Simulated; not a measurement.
# The substitutional impurity C_Al in AlN (P6_3mc) at charge −1, part 2 of 2

Wanted: the geometry of C_Al at charge −1 in AlN (P6_3mc), and the states that it brings. We take a cell of 72 host atoms with 1 Al taken out and 1 C put in.

Plane-wave PAW DFT, r2SCAN; relaxation and single points of a defect supercell at fixed charge in a uniform background.

So far: The structure; Geometry, r2SCAN.

**2. Geometry, r2SCAN (continued)**

Level of this step: plane-wave PAW DFT, r2SCAN; relaxation of all atoms of a defect supercell at fixed charge in a uniform background; PAW set soft_1.

The steps of the relaxation:

```
step  energy less that of the first step (eV)  largest force component (eV/Å)
   1                                   0.0000                          1.9141
   2                                  -1.6377                          1.2392
   3                                  -2.2989                          0.6984
   4                                  -2.4010                          0.2849
   5                                  -2.4205                          0.3480
   6                                  -2.4788                          0.4788
   7                                  -2.0490                          5.7360
   8                                  -2.5965                          0.4684
   9                                  -2.6564                          0.1770
  10                                  -2.6733                          0.3780
  11                                  -2.7004                          0.2163
  12                                  -2.7187                          0.1905
  13                                  -2.7490                          0.4430
  14                                  -2.7856                          0.1825
  15                                  -2.7729                          0.3493
  16                                  -2.8104                          0.1477
  17                                  -2.8073                          0.2028
  18                                  -2.8193                          0.0275
  19                                  -2.8196                          0.0099
```

Relaxation steps 7, 15, 17 were tried and not accepted.

The atoms that moved most (Å, from the sites as typed, ahead of the random displacement, the mean shift of all atoms taken out):

| atom | dx | dy | dz | length |
| --- | --- | --- | --- | --- |
| N35 | 0.472 | -0.318 | -0.244 | 0.619 |
| C34 | 0.133 | 0.283 | 0.271 | 0.414 |
| N43 | -0.056 | -0.161 | 0.217 | 0.276 |
| N40 | -0.081 | 0.182 | -0.124 | 0.234 |
| N27 | 0.055 | -0.128 | 0.020 | 0.141 |
| Al37 | -0.053 | 0.052 | -0.116 | 0.138 |
| Al41 | -0.001 | -0.089 | 0.089 | 0.126 |
| Al45 | -0.044 | 0.107 | 0.042 | 0.123 |

The largest force component ends at 0.0099 eV/Å, within the tolerance of 0.02 eV/Å. The energy fell by 2.82 eV, counted from the randomly displaced start.

Neighbours of C34 at the end:

```
atom  distance (Å)
 N43         1.507
 N40         1.523
 N11         2.240
 N35         2.655
Al37         2.750
Al66         2.781
Al45         2.784
Al42         2.929
Al13         2.979
```

Among the atoms that came to bonding distance: N43–C34 1.51 Å (from 1.89).

**3. Levels and charges at this geometry**

Defect states can disperse in a cell of this size, so the energy is taken again at a 2×2×2 shifted mesh, on the relaxed structure. This run also reports how far each state near the gap is spread.

The sampling is now a 2×2×2 shifted mesh.

qm1.point/input.yaml reads:

```yaml
crystal:
  checkpoint: "../qm1.relax.run"
  host: checkpoint
total_charge: -1
basis:
  ecutwfc: 500
  xc_grid: 2
hamiltonian:
  xc: r2scan
  pseudopotentials: { kind: paw, paw: { folder: soft_1 } }
kpoints:
  mp_grid: { grid: [2, 2, 2], shift: [0.5, 0.5, 0.5] }
scf:
  occupations: { method: fermi_dirac, width: 0.01 }
  max_iter: 60
output:
  forces: true
  eigenvalues: true
  charged_corrections:
    epsilon: [4.49, 4.49, 4.72]
    static_epsilon: [8.15, 8.15, 9.65]
    defect_position: [0.444444, 0.555556, 0.499602]
  eigenstates: { localisation: true }
  populations: true
  band_densities: [{ bands: [v1, v1] }, { bands: [c1, c1] }]
  write_density: true
  write_potential: true
  volumetric_format: npy
  elf: true
checkpoint:
  read: "../qm1.relax.run"
  write: "../qm1.point.run"
  compress: false
  write_wavefunctions: false
  write_every: 100000
```

Run with:

```console
$ dft run input.yaml --threads 4 --pin off --max-ram 7536MiB --backend cpu --events-out ev --progress --plain --runs-dir out
```

Numbers of over 12 decimals in the logs are rounded to 6 here.

The log of the run:

```text
[...]
crystal.checkpoint: the structure is that of <dir>, a `relax` run, at its step 19: its result, under r2scan at a charge of -1 e; 72 atoms read, 0 with a starting moment; crystal.structure_sha256 for this input is
[...]
Crystal: 72 atoms, lattice volume = 748.907 Å³
Basis set: ecut = 500 eV, 18913 PW (Γ), exchange–correlation on 144×144×150 points (8 copies of the dense FFT grid, shifted against one another)
Bands: 217, of which v1, the nominal top of the filled ones, is band 145 counted from 1 (144 counted from 0)
Symmetry: 1 space group operations
[...]
k-points: 4 of 8 (time reversal used)
[...]
Stability of the state it starts from, as read at its close in the unpolarized treatment: not read negative (Ritz values of 1 − χ₀K, real part plus size of imaginary part, from 1.0 to 1.8, by its mixing steps under no symmetry)
[...]
SCF iter   7: F=-33117.164130 eV  HF=-33117.164130 eV  |F-HF|=5.00e-9  |Δ(HF+E_count)|=   2.84e-8  Δρ=1.53e-6  dr2=1.45e-8  dr2_τ=2.38e-9  ethr=3.45e-11  ⟨swp⟩=14.5  Hψ=5957  notcnv=0
SCF 1 converged in 7 iterations: F = -33117.164130 eV  dr2 = 1.45e-8
[...]
SCF converged after 7 iterations
Free energy (F): -33117.164130 eV
[...]
Internal energy: -33117.164130 eV  (E = F + TS)
E sigma→0 (E₀):  -33117.164130 eV
Fermi energy:    10.568689 eV
[...]
--- Forces (eV/Å), atoms counted from 1 ---
  atom   1  Al     0.01906148    -0.01234438    -0.03125992
  atom   2  Al    -0.04019966     0.03869106    -0.03535310
  [... 6 atoms left out ...]
  atom   9  Al     0.02552419    -0.01447976     0.02532275
  [... 1 atom left out ...]
  atom  11  N     -0.03402672    -0.01945065    -0.02511107
  [... 1 atom left out ...]
  atom  13  Al     0.00397423    -0.02773316    -0.02318812
  [... 20 atoms left out ...]
  atom  34  C     -0.07662675    -0.05816241     0.02497381
  atom  35  N      0.08009916    -0.01954461     0.04178284
  [... 1 atom left out ...]
  atom  37  Al     0.05326663    -0.03392534    -0.00122224
  [... 2 atoms left out ...]
  atom  40  N     -0.01327175     0.03844657    -0.05938623
  atom  41  Al     0.02176055    -0.02363981    -0.03264846
  [... 1 atom left out ...]
  atom  43  N      0.18443889     0.00437584     0.07134149
  [... 29 atoms left out ...]
  max |Σ_I F_I| component: 7.83e-3 eV/Å
[...]
F Makov-Payne    = n/a  (the rows are of the electrons' constant alone; dft place-levels tells what screens the charge)
[...]
--- Band table (eV) ---
[...]
[... further k-points left out ...]
--- Löwdin populations: 72 sites ---
  site symbol       q [e]
     0     Al      1.8767
     1     Al      1.8773
  [... 6 atoms left out ...]
     8     Al      1.8841
  [... 1 atom left out ...]
    10      N      5.9794
  [... 1 atom left out ...]
    12     Al      1.8688
  [... 20 atoms left out ...]
    33      C      3.9845
    34      N      6.1119
  [... 1 atom left out ...]
    36     Al      1.8641
  [... 2 atoms left out ...]
    39      N      5.7647
    40     Al      1.8676
  [... 1 atom left out ...]
    42      N      5.7395
  [... 29 atoms left out ...]
  spilling = 0.008548 (of n_electrons = 290.000000)
--- Band densities, each state counted as filled ---
  window                                       electrons  max residual (eV)  cut levels
  bands: [v1, v1]                               2.000000             1.4e-9           0
  bands: [c1, c1]                               2.000000             1.8e-4           0
```

Run time: 44 s. Hardware: 4 threads of Intel Xeon Platinum 8375C at 2.90GHz (Ice Lake), shared host; peak memory 4 GiB.

The column dr2 measures how far the density is from self-consistency, as an energy; F and HF (Harris–Foulkes) agree once it is small.

Under r2SCAN at a 2×2×2 shifted mesh the largest force component on this structure is 0.18 eV/Å, so it isn't at rest in these settings.

From eigenstates.tsv, first k-point; energies on the run's zero. The participation number counts the atoms that a state is spread over, of 72; bands count from 0.

```
spin  band  energy (eV)  occupation  participation  largest share on  share
both   139        6.494        2.00           32.7               N11   0.08
both   140        6.611        2.00           15.5               N11   0.20
both   141        6.698        2.00           11.1               N35   0.26
both   142        6.828        2.00           10.4               N35   0.25
both   143        7.860        2.00            5.0               N35   0.41
both   144        9.954        2.00            4.7               C34   0.39
both   145       11.378        0.00            4.4               C34   0.45
both   146       12.573        0.00           54.0              Al41   0.04
both   147       12.753        0.00           61.6              Al38   0.03
both   148       12.840        0.00           59.3              Al45   0.04
both   149       12.984        0.00           67.0               Al6   0.03
```

Under r2SCAN at the first k-point of a 2×2×2 shifted mesh, the highest filled state is spread over 5 of 72 atoms, and the lowest empty one, 1.42 eV above it, is spread over 4 of 72 atoms.

Valence electrons by atom (Löwdin), nearest atoms first, with the excess over far atoms of the same element, which can also hold differences between inequivalent host sites (the log counts sites from 0):

| atom | distance from the centre (Å) | electrons | excess |
| --- | --- | --- | --- |
| C34 | 0.41 | 3.984 | - |
| N43 | 1.68 | 5.739 | -0.334 |
| N40 | 1.78 | 5.765 | -0.309 |
| N11 | 1.90 | 5.979 | -0.094 |
| N35 | 2.51 | 6.112 | 0.039 |
| Al37 | 2.93 | 1.864 | -0.010 |
| Al41 | 2.95 | 1.868 | -0.006 |
| Al9 | 3.01 | 1.884 | 0.010 |

Smooth density of the highest filled band in the ac plane at fractional y = 0.556, through the centre, with atoms of Al and N and C within 0.45 Å of it.

Ten steps, logarithmic in the rise over the least value, from '0' (0.0 Å⁻³) to '9' (1.0 Å⁻³), each cell a mean:
```
00000000000000000000000000
00000000000000000000000000
00000000000000000000000000
00000000000000000000000000
00000001111100000000000000
00000001222100000000000000
00000001123222100000000000
00000000001553100000000000
00000000003552000000000000
00000000001134321000000000
00000000001588641000000000
00000000003899741000000000
00000001003787520000000000
00000001001454200110000000
00000000000111001100000000
00000000000000001000000000
00000000000000000000000000
00000000000000000000000000
00000000000110000000000000
00000000000000000000000000
00000000000000000000000000
00000000000000000000000000
00000000000000000000000000
00000000000000000000000000
```
Columns run along a (9.3 Å), rows up along c (10.0 Å). Atoms in or near the plane, at fractional coordinates: Al at (0.12, 0.50), N at (0.11, 0.19), Al at (0.11, 0.00), N at (0.11, 0.69), C at (0.48, 0.53), N at (0.45, 0.19), Al at (0.44, 0.00), N at (0.45, 0.68), Al at (0.78, 0.49), N at (0.78, 0.18), Al at (0.78, 0.99), N at (0.78, 0.69).

Smooth density of the lowest empty band in the ac plane at fractional y = 0.556, through the centre, with atoms of Al and N and C within 0.45 Å of it.

Ten steps, logarithmic in the rise over the least value, from '_' (0.00 × 1e-1 Å⁻³) to '@' (9.45 × 1e-1 Å⁻³), each cell a mean:
```
____________________________________________________
____________________________________________________
____________________________________________________
__________________________....______________________
________________..______..::::::..__________________
______________..::::..__::----::..__________________
______..______..::----..----::..____________________
______..______..::--==--::::____________..__________
__________________..::..__........______..__________
__________________::==--..====--::..________________
________________::++%%%%++++++==--::..______________
________________::**@@@@##====--::::..______________
____________....__==####++..::::....________________
____________..::..__--==--__________________________
______________....____..____________________________
______________....__________________________________
____________________________________________________
____________________________________________________
____________________________________________________
____________________________________________________
____________________________________________________
____________________________________________________
____________________________________________________
____________________________________________________
```
Columns run along a (9.3 Å), rows up along c (10.0 Å). Atoms in or near the plane, at fractional coordinates: Al at (0.12, 0.50), N at (0.11, 0.19), Al at (0.11, 0.00), N at (0.11, 0.69), C at (0.48, 0.53), N at (0.45, 0.19), Al at (0.44, 0.00), N at (0.45, 0.68), Al at (0.78, 0.49), N at (0.78, 0.18), Al at (0.78, 0.99), N at (0.78, 0.69).

Valence density in the ac plane at fractional y = 0.556, through the centre, with atoms of Al and N and C within 0.45 Å of it. It is the smooth field of the valence electrons, not physical close to the nuclei.

Ten even steps from '0' (0.1 e/Å³) to '9' (3.4 e/Å³), each cell a mean:
```
00000011100000111100000111
00000011100000111100000111
00000000000000000000000000
00000000000000000000000000
00000000000000000000000000
01332000001110000012321000
14885100024652000136862000
15996100027983100138973000
02553100014752000014641000
00111000001331000001210000
00000000001343100000000000
00000000001354100000000000
10000011001232000000000011
10000011000000000000000011
00000000000000000000000000
00000000000000000000000000
00000000000000000000000000
01232000001321000001211000
13785100015884100025862100
14996200016995100037983100
02563100013552000014752000
00111000001110000001210000
00000000000000000000000000
00000000000000000000000000
```
Columns run along a (9.3 Å), rows up along c (10.0 Å). Atoms in or near the plane, at fractional coordinates: Al at (0.12, 0.50), N at (0.11, 0.19), Al at (0.11, 0.00), N at (0.11, 0.69), C at (0.48, 0.53), N at (0.45, 0.19), Al at (0.44, 0.00), N at (0.45, 0.68), Al at (0.78, 0.49), N at (0.78, 0.18), Al at (0.78, 0.99), N at (0.78, 0.69).

From the caveats of place-levels on the r2SCAN run of this state at a 2×2×2 shifted mesh, each cut to its opening words:

- charge −1: the far atoms show a dipole or second moment of the defect's charge, for which the correction takes or leaves out 0.143 eV: further moments aren't read, and [...]
- charge −1: its displacements don't fall off away from the defect: farther atoms stand 0.029 Å off the host's places

**4. Results**

```json
{
 "charge": "−1",
 "total moment": "none, the run has no spin polarisation",
 "energy gained in the first finished relaxation of this state as set up": "2.82 eV, from the randomly displaced start",
 "largest displacement from the ideal sites": "0.62 Å",
 "neighbours of C34": "N 1.51, N 1.52, N 2.24, N 2.65, Al 2.75, Al 2.78, Al 2.78 Å",
 "move of C34 off its site": "0.41 Å",
 "highest filled state at the first k-point": "spread over 5 of 72 atoms",
 "lowest empty state at the first k-point": "1.42 eV above it, spread over 4 of 72 atoms"
}
```

At charge −1 the cell relaxes by 2.82 eV from its start (a figure that depends in part on that start) in its first finished relaxation; after the last one (r2SCAN) atoms stand up to 0.62 Å from the ideal sites; at the first k-point the highest filled state is spread over 5 of 72 atoms and the lowest empty one lies 1.42 eV above it. place-levels (r2SCAN) holds charge −1 at 0 μB, and puts (0/−1) at 4.87 eV above the valence top, with a gap of 4.88 eV. The energy fell by 2.820 eV from the randomly displaced start; against the sites as typed, N35 ends farthest off, by 0.62 Å, once the mean shift is taken out. Against a neutral run at the same places, place-levels reads the difference in charge as narrow (0.94 Å where it is widest against the cell, wide from 1.40 Å); the carrier so read can be that of either run. Keep in mind: r2SCAN makes the gap too small and tends to spread out bound carriers; force components of up to 0.18 eV/Å remain in a run at the final settings.

[Logs are printed without paths, hosts, clocks, repeated set-up lines and the standing remarks that a program may print on its own settings, such as how far it seeks lower states.]

[Hosts, paths, dates, database ids (printed as entryN), source tags and the programs' standing remarks are cut or masked in the printed files.]

[A defect's name tells the site on which it was built; relaxed atoms can leave that site.]

[For some hosts the program warned that the k-mesh of the response run may be too coarse for force constants and the static dielectric constant; such warnings are not shown here.]
